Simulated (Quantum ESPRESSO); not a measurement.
Records of electronic-structure calculations.

```xyz
12
Lattice="4.391 0.000 0.000 0.000 5.623 0.000 0.000 0.000 4.872" Properties=species:S:1:pos:R:3 pbc="T T T" subject="Collinear magnetic orders of Mn2N with Quantum ESPRESSO" method="PBEsol; plane waves with GBRV 1.5 PBEsol potentials, no spin-orbit coupling, projections on orthogonalised atomic orbitals (and 2 further levels or steps)" program="Quantum ESPRESSO 7.5" settings_of_one_run="GBRV 1.5 PBEsol, potential files Mn: mn_pbesol_v1.5.uspp.F.UPF, N: n_pbesol_v1.2.uspp.F.UPF, cutoff 544.23 eV, 4×4×4 k-mesh, 109 bands, fermi-dirac occupations, smearing width 0.05 eV, collinear spin, SCF threshold 2.40e-8, starting moments 4.5 4.5 4.5 4.5 4.5 4.5 4.5 4.5 0 0 0 0 μB" cost="5 runs, 24 min in all on 4 MPI ranks of Arm Neoverse V1, shared host (the runs of this entry)" notes="No Hubbard term acts here. In such compounds local and semilocal functionals without one often delocalise the d electrons, and can shrink or lose moments and miss the size, sign and order of the couplings." lowest_state_found="ferromagnetic (from ferro ++++++++)" largest_site_moment="1.93 μB" next_state_with_moments="antiferromagnetic, 30.1 meV a seeded atom higher"
Mn    3.273    2.117    0.401
Mn    1.078    0.694    4.471
Mn    3.313    0.694    2.838
Mn    1.118    2.117    2.035
Mn    3.273    3.506    2.838
Mn    1.078    4.929    2.035
Mn    3.313    4.929    0.401
Mn    1.118    3.506    4.471
N     0.000    2.093    3.654
N     2.195    0.719    1.218
N     0.000    3.530    1.218
N     2.195    4.904    3.654
```

[Logs and program files are shortened in this print: banners, set-up blocks, solver, clock and traceback lines can be left out without a mark of their own.]

[Logs are printed without paths, hosts, clocks, repeated set-up lines and the standing remarks that a program may print on its own settings, such as how far it seeks lower states.]

[Hosts, paths, dates, database ids (printed as entryN), source tags and the programs' standing remarks are cut or masked in the printed files.]

[Where a cell is said to come from a database of computed structures, the database is the Materials Project.]
